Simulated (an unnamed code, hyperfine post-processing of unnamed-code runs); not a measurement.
# 19F NMR of paramagnetic VF4, part 2 of 2

Aim: the shifts that the unpaired electrons of V give to the NMR lines of 19F in VF4 at 320 K.

DFT, PBEsol+U, plane-wave PAW, default files, collinear spin, scalar-relativistic; PAW set soft_1.

So far. Step 3 (Spin flips): In mean-field theory Θ = ΔE (S + 1) / (6 S k_B): Θ = -112 K. Couplings between an ion and its own images are missing, but in this cell they lie beyond the nearest magnetic neighbours. Θ = 0 is used for the shifts. Step 4 (The ladder of functionals): Contact fields (T) with all moments parallel; times on 4 threads of Arm Neoverse V1, shared host.

### 5. Shifts at temperature

The shift is δ = B · g μB (S + 1) / (3 k_B (T − Θ)) with g = 2; at 320 K and Θ = 0 K one tesla gives 2099 ppm. The anisotropy is a sum over point dipoles on the V ions, scaled alike; on atoms bound to V, spin in their own p shell adds an anisotropy that this leaves out.

```
site  nucleus  δ_iso (ppm)  with the calculated Θ  reduced anisotropy (ppm)  asymmetry
F(1)      19F         -460                   -341                       909       0.16
F(2)      19F         -114                    -85                       755       0.01
```

The reduced anisotropy is δ_zz − δ_iso, with zz the principal value farthest from δ_iso. The Weiss constant adds its own doubt: exchange couplings from semilocal functionals with a U can miss even their sign, and a Θ lower by 100 K would lower every shift by 24 %.

19F MAS at 2.35 T (94.2 MHz), 62.5 kHz, 320 K; contact and dipolar shift alone, no orbital or quadrupolar part; lines under 1.5 % of the strongest are left out. Lines of the NMR spectrum (strongest = 100):

```
position (ppm)        label  intensity
       -1123.3      F(1) -1         15
        -777.6      F(2) -1         11
        -459.7  F(1) centre         91
        -114.0  F(2) centre        100
         203.9      F(1) +1         10
         549.6      F(2) +1        7.7
         867.5      F(1) +2        3.3
        1213.2      F(2) +2        2.2
```

### 6. A run that failed

One trial run was spoilt on purpose (a lattice typed in bohr).

Contents of input.yaml:

```yaml
crystal:
  lattice:
    - [10.09113737, 0.0, 0.0]
    - [0.0, 9.76988394, 0.0]
    - [-4.96692016, 0.0, 8.78311745]
  atoms:
    - { symbol: V, position: [0.0, 0.5, 0.5], spin: 1.0 }
    - { symbol: V, position: [0.0, 0.0, 0.0], spin: 1.0 }
    - { symbol: F, position: [0.9220087447, 0.8022862146, 0.6627129161] }
    - { symbol: F, position: [0.0779912553, 0.3022862146, 0.8372870839] }
    - { symbol: F, position: [0.0779912553, 0.1977137854, 0.3372870839] }
    - { symbol: F, position: [0.9220087447, 0.6977137854, 0.1627129161] }
    - { symbol: F, position: [0.3583022559, 0.9113531466, 0.1599873398] }
    - { symbol: F, position: [0.6416977441, 0.4113531466, 0.3400126602] }
    - { symbol: F, position: [0.6416977441, 0.0886468534, 0.8400126602] }
    - { symbol: F, position: [0.3583022559, 0.5886468534, 0.6599873398] }
magnetization:
  spin_polarized: true
kpoints:
  mp_grid: { grid: [5, 4, 5] }
scf:
  lower_state_search: "off"
  occupations: { method: fermi_dirac, width: 0.02 }
  max_iter: 50
hamiltonian:
  xc: pbesol
  hubbard:
    sites: [{ species: V, l: d, u_eff: 3.25 }]
    projectors: ortho-atomic
  pseudopotentials: { kind: paw, paw: { folder: soft_1 }, xc_functional: pbe }
output:
  efg: { quadrupole_moments_barn: { V: -0.052 } }
  forces: true
```

On the command line:

```console
$ dft run input.yaml --threads 4 --pin off --max-ram 8192MiB --backend cpu --events-out ev --progress --plain --runs-dir out
```

Numbers of over 12 decimals in the logs are rounded to 6 here.

Log:

```text
basis.xc_grid is left out, and the run stands at 1: [figures from the program's tests cut] This run stays on that grid. basis.xc_grid: 2, where the run accepts it, brought the forces' change to 0.001 eV/Å or under on every cell read under PBE in one spin channel but solid neon on stringent files (0.0016), for more time and memory, and in two in 38 readings on norm-conserving and ultrasoft files (0.175 at the most on this grid, 0.00095 at level 2). Under a GGA a spin-polarised run on PAW datasets, with its levels filled by an explicit table or an excitation, or under a site or soft lock of the moments, takes no finer level: [rest of the remark cut]
Engine: dft (development build), aarch64-unknown-linux-gnu
Pseudopotentials: kind: paw
Pseudopotential: V, paw, valence charge 13, recommended cutoff 420 eV (normal), soft_1/V.paw
Pseudopotential: F, paw, valence charge 7, recommended cutoff 420 eV (normal), soft_1/F.paw
Functional definition: PBEsol
  exchange = pbesol_x
  correlation = pbesol_c
[...]
SCF iter  27: F=—  HF=-12142.358772 eV  |F-HF|=—  |Δ(HF+E_count)|=   3.84e-1  Δρ=3.15e-2 (↑2.61e-2 ↓3.15e-2)  dr2=2.09e1  dr2_m=3.21e0  M=2.000 μB ∫|m|=10.935 μB  β_m=0.58  ethr=3.81e-3  ⟨swp⟩=2.0  Hψ=8112  notcnv=0
SCF iter  28: F=—  HF=-12141.953605 eV  |F-HF|=—  |Δ(HF+E_count)|=   4.05e-1  Δρ=3.19e-2 (↑2.69e-2 ↓3.19e-2)  dr2=2.02e1  dr2_m=3.48e0  M=2.000 μB ∫|m|=11.075 μB  β_m=0.10  ethr=3.81e-3  ⟨swp⟩=2.0  Hψ=8112  notcnv=0
SCF iter  29: F=—  HF=-12141.582743 eV  |F-HF|=—  |Δ(HF+E_count)|=   3.71e-1  Δρ=2.89e-2 (↑2.89e-2 ↓2.08e-2)  dr2=1.50e1  dr2_m=2.48e0  M=8.408 μB ∫|m|=14.528 μB  β_m=0.29  ethr=3.81e-3  ⟨swp⟩=2.5  Hψ=8193  notcnv=0
SCF iter  30: F=—  HF=-12142.071189 eV  |F-HF|=—  |Δ(HF+E_count)|=   4.88e-1  Δρ=5.23e-2 (↑5.23e-2 ↓3.04e-2)  dr2=4.80e1  dr2_m=6.97e0  M=2.000 μB ∫|m|=14.320 μB  β_m=0.20  ethr=3.81e-3  ⟨swp⟩=2.0  Hψ=8112  notcnv=0  recentre
SCF iter  31: F=—  HF=-12141.080986 eV  |F-HF|=—  |Δ(HF+E_count)|=   9.90e-1  Δρ=1.30e-2 (↑8.42e-3 ↓1.30e-2)  dr2=9.40e-1  dr2_m=4.69e-1  M=6.664 μB ∫|m|=11.045 μB  β_m=0.17  ethr=3.81e-3  ⟨swp⟩=2.0  Hψ=8112  notcnv=0
fft plans: ranked — 0 lengths (probe disabled); 4 noted on the structural route
Error: SIGTERM received: cancelled by the caller after 31 completed SCF iterations
```

Run time: 1.7 min. Hardware: 4 threads of Arm Neoverse V1, shared host; peak memory 3 GiB.

It was cut off at its time limit. It gives no fields.

### 7. Results

```
spin of V                                    : 0.50
Weiss constant, mean field (rough, not used) : -112 K
19F contact shift at 320 K, Θ = 0 K          : -460, -114 ppm
```

What this shows: At 320 K the V moments shift 19F on F(1) by -460 ppm and 19F on F(2) by -114 ppm, scaled with a pure Curie law. No measured Weiss constant is at hand, and the one from single flips is too rough to scale with, so the shifts are given for a pure Curie law; each 30 K of Θ would move them by about 9 %. The calculated Θ of -112 K would multiply them by 0.74. 1 further run of this session (trial settings, or flips that did not finish) is not shown. All this holds only well above the ordering temperature and the strongest exchange, neither of which is computed. The orbital (chemical) shift and the pseudocontact shift from g anisotropy are not included. The moment is taken as spin only; V in this state can carry an orbital part, which tends to lower the real effective moment. For anions bound to the magnetic ion the point-dipole anisotropy lacks the spin in their own p orbitals, and their lines are broad and relax fast. On F(1) and F(2) total and valence fields differ by over a quarter of the total (by up to 12 times the total); that core part hangs on the functional and on the program's treatment of the cores, and where it exceeds the total neither size nor sign of the shift is settled. The dipole sum is for a spherical crystallite; bulk susceptibility, which broadens real lines, is left out.

[Logs are printed without paths, hosts, clocks, repeated set-up lines and the standing remarks that a program may print on its own settings, such as how far it seeks lower states.]

[Hosts, paths, dates, database ids (printed as entryN), source tags and the programs' standing remarks are cut or masked in the printed files.]
